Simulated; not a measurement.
# Charge state +1 of V_O in In2O3 (R-3c), part 2 of 2

Aim: the structure, spin and electronic states of V_O in In2O3 (R-3c) with charge +1. The model is a cell of 80 host atoms with 1 O taken out.

Plane-wave PAW DFT, r2SCAN and PBEsol; relaxation and single points of a defect supercell at fixed charge in a uniform background.

So far: Starting point; Relaxation, r2SCAN.

### 3. Levels and charges at this geometry

Level of this step: plane-wave PAW DFT, r2SCAN; single point of a charged defect supercell on the structure relaxed with r2SCAN; PAW set soft_1.

Defect states can disperse in a cell of this size, so the energy is taken again at a 2×2×2 shifted mesh, on the relaxed structure. This run also reports how far each state near the gap is spread, and the spin density at the nuclei.

The sampling is now a 2×2×2 shifted mesh.

qp1_M1.point/input.yaml reads:

```yaml
crystal:
  checkpoint: "../qp1_M1.relax.run"
  host: checkpoint
total_charge: 1
basis:
  ecutwfc: 500
  xc_grid: 2
hamiltonian:
  xc: r2scan
  pseudopotentials: { kind: paw, paw: { folder: soft_1 } }
kpoints:
  mp_grid: { grid: [2, 2, 2], shift: [0.5, 0.5, 0.5] }
magnetization:
  spin_polarized: true
  initial_magnetization: 1
  spin_locking: { lock_magnetization: hard }
scf:
  occupations: { method: fermi_dirac, width: 0.01 }
  max_iter: 80
output:
  forces: true
  eigenvalues: true
  charged_corrections:
    epsilon: [5.22, 5.22, 4.98]
    static_epsilon: [12.14, 12.14, 15.15]
    defect_position: [0.523294, 0.375, 0.726706]
  eigenstates: { localisation: true }
  populations: true
  efg: {}
checkpoint:
  read: "../qp1_M1.relax.run"
  write: "../qp1_M1.point.run"
  compress: false
  write_wavefunctions: false
  write_every: 100000
```

Command:

```
$ dft run input.yaml --threads 8 --pin off --max-ram 15073MiB --backend cpu --events-out ev --progress --plain --runs-dir out
```

Numbers of over 12 decimals in the logs are rounded to 6 here.

The program printed:

```text
[...]
crystal.checkpoint: the structure is that of <dir>, a `relax` run, at its step 4: its result, under r2scan at a charge of 1 e; 79 atoms read, 0 with a starting moment; crystal.structure_sha256 for this input is
In: output.efg is read without spin–orbit coupling, which moves field gradients at and beside such atoms by some per cent and up to a factor of two; PAW files take it under magnetization.noncollinear and magnetization.spin_orbit
[...]
Crystal: 79 atoms, lattice volume = 1020.616 Å³
Basis set: ecut = 500 eV, 25859 PW (Γ), exchange–correlation on 180×180×180 points (8 copies of the dense FFT grid, shifted against one another)
Bands: 428, of which v1, the nominal top of the filled ones, is band 349 counted from 1 (348 counted from 0)
Symmetry: 1 space group operations
[...]
k-points: 4 of 8 (time reversal used)
[...]
Stability of the state it starts from, as read at its close in the collinear treatment: not read, because the mixer in use, unlike msr1, does not test its closes by its own steps (another_mixer); its run was given moments
Starting moments: Σ|m| = 1 μB on 79 of 79 sites; this step starts from the density that it was given
[...]
SCF iter  11: F=-206333.709841 eV  HF=-206333.709841 eV  |F-HF|=1.50e-8  |Δ(HF+E_count)|=   4.84e-8  Δρ=1.41e-6 (↑1.39e-6 ↓1.41e-6)  dr2=5.98e-8  dr2_τ=7.55e-10  dr2_m=6.07e-10  M=1.000 μB ∫|m|=1.068 μB  ethr=1.43e-11  ⟨swp⟩=7.0  Hψ=12070  notcnv=0
SCF 1 converged in 11 iterations: F = -206333.709841 eV  dr2 = 5.98e-8
[...]
this state was not tested for a lower state beside it, because the mixer in use, unlike msr1, does not test its closes by its own steps (another_mixer; see scf.mixing.algorithm and scf.lower_state_search)
SCF converged after 11 iterations
Magnetization: 1.0000 μB (349.0000 up, 348.0000 down)
Absolute magnetization: 1.0753 μB (∫|ρ↑−ρ↓|, with the PAW one-centre terms)
[...]
Per-site moments (μB) at R_I (Å): [(0.000738316, 0.876198), (0.000888765, 0.876346), (0.00160363, 0.873628), [... 76 left out ...]
Free energy (F): -206333.709841 eV
[...]
Internal energy: -206333.709841 eV  (E = F + TS)
E sigma→0 (E₀):  -206333.709841 eV
Fermi energy:    10.493405 (↑ 11.056658, ↓ 9.382008) eV
[...]
--- Forces (eV/Å), atoms counted from 1 ---
  atom   1  In     0.00455271     0.00152652    -0.00288914
  atom   2  In     0.05656319    -0.05183372     0.10005658
  [... 3 atoms left out ...]
  atom   6  O     -0.02064690    -0.16637533    -0.00255704
  [... 4 atoms left out ...]
  atom  11  In     0.13532860     0.19344151     0.16946748
  atom  12  In     0.09996090     0.21240611    -0.17344492
  [... 5 atoms left out ...]
  atom  18  O      0.06299471    -0.10368920    -0.18331177
  atom  19  O     -0.11271145     0.01560267    -0.10886683
  [... 17 atoms left out ...]
  atom  37  O     -0.13540818    -0.10306201     0.00676207
  atom  38  O     -0.12202336     0.00217540     0.18307116
  [... 14 atoms left out ...]
  atom  53  In    -0.43670436     0.00782865     0.25422279
  [... 5 atoms left out ...]
  atom  59  O      0.06985750    -0.09106353     0.11194886
  [... 13 atoms left out ...]
  atom  73  In     0.22604591    -0.37268932    -0.25674372
  [... 6 atoms left out ...]
  max |Σ_I F_I| component: 1.11e-3 eV/Å
--- PAW observables at the nuclei: V_zz in 10²¹ V/m², potentials from the cell's mean, atoms counted from 1 ---
  [... 10 lines on atoms farther from the defect left out ...]
  atom   6  O  V_zz =    -4.299744   η = 0.1662   by run symmetry: allowed
            electrostatic potential = -627.200808 V   contact ρ = 2156.971161 e/Å³   contact ρ_s (e/Å³): all electrons +0.395281, valence +0.410759
  [... 8 lines on atoms farther from the defect left out ...]
  atom  11  In V_zz =    +9.667207   η = 0.2596   by run symmetry: allowed
[...]
atom  12  In V_zz =    +9.676363   η = 0.2604   by run symmetry: allowed
[...]
atom  18  O  V_zz =    -5.173670   η = 0.5206   by run symmetry: allowed
[...]
atom  19  O  V_zz =    -4.475287   η = 0.7777   by run symmetry: allowed
[...]
atom  37  O  V_zz =    -4.297219   η = 0.1656   by run symmetry: allowed
[...]
atom  38  O  V_zz =    -5.171557   η = 0.5210   by run symmetry: allowed
[...]
atom  53  In V_zz =   +12.044788   η = 0.4119   by run symmetry: allowed
[...]
atom  59  O  V_zz =    -4.475732   η = 0.7778   by run symmetry: allowed
[...]
atom  73  In V_zz =   +12.031725   η = 0.4120   by run symmetry: allowed
[...]
F Makov-Payne    = n/a  (the rows are of the electrons' constant alone; dft place-levels tells what screens the charge)
[...]
--- Band table (eV; the first three rows and the last of 8) ---
[...]
[... further k-points left out ...]
--- Löwdin populations: 79 sites ---
  site symbol       q [e]    m [muB]
     0     In     11.7365     0.0050
     1     In     11.7334     0.0038
  [... 3 atoms left out ...]
     5      O      6.7718     0.0219
  [... 4 atoms left out ...]
    10     In     11.7850     0.0484
    11     In     11.7851     0.0485
  [... 5 atoms left out ...]
    17      O      6.7664     0.0307
    18      O      6.7771     0.0181
  [... 17 atoms left out ...]
    36      O      6.7718     0.0219
    37      O      6.7664     0.0308
  [... 14 atoms left out ...]
    52     In     11.8482     0.1509
  [... 5 atoms left out ...]
    58      O      6.7771     0.0181
  [... 13 atoms left out ...]
    72     In     11.8484     0.1513
  [... 6 atoms left out ...]
  spilling = 0.003660 (of n_electrons = 697.000000)
```

Elapsed: 4.8 min, on 8 threads of Arm Neoverse V2, shared host; peak memory 11 GiB.

Under r2SCAN at a 2×2×2 shifted mesh the largest force component on this structure is 0.44 eV/Å, so it isn't at rest in these settings.

From eigenstates.tsv, first k-point; energies on the run's zero. The participation number counts the atoms that a state is spread over, of 79; bands count from 0.

```tsv
spin	band	energy (eV)	occupation	participation	largest share on	share
down	342	8.315	1.00	43.2	O19	0.04
down	343	8.332	1.00	41.9	O28	0.04
down	344	8.340	1.00	43.4	O25	0.05
down	345	8.369	1.00	36.0	O77	0.05
down	346	8.371	1.00	48.0	O29	0.03
down	347	8.381	1.00	36.2	O49	0.05
down	348	10.368	0.00	62.5	In73	0.05
down	349	11.945	0.00	30.8	In73	0.10
down	350	12.729	0.00	51.4	In73	0.06
down	351	13.299	0.00	19.9	In73	0.14
down	352	13.402	0.00	32.7	In12	0.08
up	343	8.316	1.00	41.0	O57	0.05
up	344	8.322	1.00	42.2	O25	0.05
up	345	8.352	1.00	45.4	O74	0.04
up	346	8.355	1.00	34.1	O68	0.06
up	347	8.370	1.00	35.7	O49	0.05
up	348	10.091	1.00	36.1	In73	0.09
up	349	11.485	0.00	33.0	In73	0.10
up	350	12.561	0.00	67.0	In73	0.04
up	351	13.110	0.00	15.9	In53	0.16
up	352	13.313	0.00	28.8	In12	0.09
up	353	13.762	0.00	56.2	In12	0.04
```

Löwdin populations of the atoms near the centre, and their excess over far atoms of the same element, which can also hold differences between inequivalent host sites (the log counts sites from 0):

```tsv
atom	distance from the centre (Å)	electrons	excess
In73	2.27	11.848	0.112
In53	2.29	11.848	0.112
In12	2.40	11.785	0.049
In11	2.40	11.785	0.049
O37	2.74	6.772	-0.008
O6	2.75	6.772	-0.008
O38	2.88	6.766	-0.013
O18	2.90	6.766	-0.013
```

The atoms' spheres hold 0.45 of the 1 μB, none over 0.03 μB.

Isotropic hyperfine couplings from the contact spin densities (Fermi contact term with core polarisation, no dipolar part), the largest:

```tsv
atom	isotope	distance from the centre (Å)	contact spin density (e/Å³)	A (MHz)
In73	115In	2.27	7.38	1077.5
In53	115In	2.29	7.35	1073.0
In12	115In	2.40	2.35	343.7
In11	115In	2.40	2.35	342.8
In31	115In	4.85	0.996	145.4
In32	115In	4.87	0.994	145.2
In72	115In	4.46	0.879	128.3
In54	115In	4.48	0.878	128.2
In24	115In	4.75	0.838	122.4
In3	115In	4.76	0.837	122.2
```

### 4. Single point, PBEsol

PBEsol on the same structure is run to see how far the result rests on the functional, though not on the errors that semilocal functionals share; the sampling changes too, to one point at (¼, ¼, ¼), so differences hold both changes.

The sampling is now one point at (¼, ¼, ¼).

qp1_M1.pbesol/input.yaml reads:

```yaml
crystal:
  checkpoint: "../qp1_M1.relax.run"
  host: checkpoint
total_charge: 1
basis:
  ecutwfc: 420
  xc_grid: 2
hamiltonian:
  xc: pbesol
  pseudopotentials: { kind: paw, paw: { folder: soft_1 }, xc_functional: pbe }
kpoints:
  mp_grid: { grid: [1, 1, 1], shift: [0.25, 0.25, 0.25] }
magnetization:
  spin_polarized: true
  initial_magnetization: 1
  spin_locking: { lock_magnetization: hard }
scf:
  occupations: { method: fermi_dirac, width: 0.01 }
  max_iter: 80
output:
  forces: true
  eigenvalues: true
  charged_corrections:
    epsilon: [5.22, 5.22, 4.98]
    static_epsilon: [12.14, 12.14, 15.15]
    defect_position: [0.523294, 0.375, 0.726706]
checkpoint:
  write: "../qp1_M1.pbesol.run"
  compress: false
  write_wavefunctions: false
  write_every: 100000
```

The program printed:

```text
[...]
Crystal: 79 atoms, lattice volume = 1020.616 Å³
Basis set: ecut = 420 eV, 20049 PW (Γ), exchange–correlation on 160×160×160 points (8 copies of the dense FFT grid, shifted against one another)
Bands: 428, of which v1, the nominal top of the filled ones, is band 349 counted from 1 (348 counted from 0)
Symmetry: 1 space group operations
[...]
k-points: 1
[...]
Starting moments: Σ|m| = 1 μB on 79 of 79 sites
[...]
SCF iter   1: F=—  HF=-203199.620418 eV  |F-HF|=—  |Δ(HF+E_count)|=         —  Δρ=3.24e-2 (↑3.12e-2 ↓3.24e-2)  dr2=2.78e1  dr2_m=6.15e-3  M=1.000 μB ∫|m|=1.011 μB  β_m=0.30  ethr=3.10e-3  ⟨swp⟩=6.0  Hψ=3192  notcnv=0  defer=4
[...]
--- Forces (eV/Å), atoms counted from 1 ---
  atom   1  In     0.01059013    -0.00324107    -0.01226468
  atom   2  In    -0.02750472     0.01930124    -0.03128387
  [... 3 atoms left out ...]
  atom   6  O     -0.01724222     0.09479396     0.00838252
  [... 4 atoms left out ...]
  atom  11  In    -0.05330060    -0.07453082    -0.09153831
  atom  12  In    -0.03773639    -0.08556148     0.08794960
  [... 5 atoms left out ...]
  atom  18  O     -0.01581166     0.08140425     0.08385422
  atom  19  O      0.01387052    -0.01078372     0.05953536
  [... 17 atoms left out ...]
  atom  37  O      0.08943956     0.03085742    -0.00428064
  atom  38  O      0.07808297     0.02659331    -0.08479695
  [... 14 atoms left out ...]
  atom  53  In     0.20814642    -0.00071916    -0.12239180
  [... 5 atoms left out ...]
  atom  59  O     -0.01642359     0.00570075    -0.05697411
  [... 13 atoms left out ...]
  atom  73  In    -0.10407372     0.18242259     0.12064165
  [... 6 atoms left out ...]
  max |Σ_I F_I| component: 1.65e-5 eV/Å
[...]
--- Band table (eV) ---
[...]
[key lines of the parts left out:]
SCF converged after 12 iterations
Magnetization: 1.0000 μB (349.0000 up, 348.0000 down)
Free energy (F): -203191.154681 eV
Fermi energy:    9.932772 (↑ 10.585167, ↓ 9.311724) eV
```

Run time: 45 s. Hardware: 8 threads; peak memory 4.3 GiB.

Under PBEsol at one point at (¼, ¼, ¼) the largest force component on this structure is 0.21 eV/Å, so it isn't at rest in these settings. Filled and empty levels lie 0.10 eV apart, against 0.24 eV under r2SCAN at the same k-points.

The atoms' spheres hold 0.45 of the 1 μB, none over 0.02 μB.

From the caveats of place-levels on the r2SCAN run of this state at a 2×2×2 shifted mesh, each cut to its opening words:

- charge +1 (1 μB): it parts from the run at its places by a charge that spreads by about 2.3 Å along one vector (1.6 Å or more is wide), by its potential at epsilon [5.22, 5.22, [...]
- charge +1 (1 μB): the host's ions (past the first shell or, of a walk that freed a part, those that it held) aren't shown at rest: they stand up to 0.101 Å off their sites, 1.12 [...]
- charge +1 (1 μB): its moments are held at its close (magnetization.spin_locking), by a field of 0.125 eV a Bohr magneton, and its energy and levels are of the state that this [...]
- charge +1 (1 μB): flagged: stability check not made

### 5. Outcome

```yaml
charge: +1
total_moment: 1.00 μB, locked in the input
energy_gained_in_the_first_finished_relaxation_of_this_state_as_set_up: 1.79 eV, from the randomly displaced start
largest_displacement_from_the_ideal_sites_r2scan: 0.15 Å
atoms_nearest_to_the_centre_r2scan: In 2.27, In 2.29, In 2.40, In 2.40, O 2.74, O 2.75 Å
states_at_the_filling_edge: highest filled above lowest empty
```

What this shows: At charge +1 the cell relaxes by 1.79 eV from its start (a figure that depends in part on that start) in its first finished relaxation; after the last one (r2SCAN) atoms stand up to 0.15 Å from the ideal sites. place-levels (r2SCAN) holds charge +1 at 1 μB, and puts (+2/+1) at 1.78 eV and (+1/0) at 1.84 eV (with band filling) (no change of the lowest state) above the valence top, with a gap of 1.80 eV. The energy fell by 1.794 eV from the randomly displaced start; against the sites as typed, In53 ends farthest off, by 0.15 Å, once the mean shift is taken out. Under r2SCAN at a 2×2×2 shifted mesh the largest force component on this structure is 0.44 eV/Å, so it isn't at rest in these settings. Against a neutral run at the same places, place-levels reads the difference in charge as wide (2.26 Å where it is widest against the cell, wide from 1.57 Å); the carrier so read can be that of either run. Under r2SCAN at a 2×2×2 shifted mesh, the highest filled level lies above the lowest empty one, over k-points or spin channels, under a smearing of 0.01 eV. Under r2SCAN the spin or a carrier reads as spread out; as far as it is, those hyperfine couplings shrink as the cell grows and aren't those of a centre alone. Keep in mind: r2SCAN makes the gap too small and tends to spread out bound carriers; spin–orbit coupling, which can matter with heavy atoms, is left out; force components of up to 0.44 eV/Å remain in a run at the final settings.

[Logs are printed without paths, hosts, clocks, repeated set-up lines and the standing remarks that a program may print on its own settings, such as how far it seeks lower states.]

[Hosts, paths, dates, database ids (printed as entryN), source tags and the programs' standing remarks are cut or masked in the printed files.]

[A defect's name tells the site on which it was built; relaxed atoms can leave that site.]

[For some hosts the program warned that the k-mesh of the response run may be too coarse for force constants and the static dielectric constant; such warnings are not shown here.]
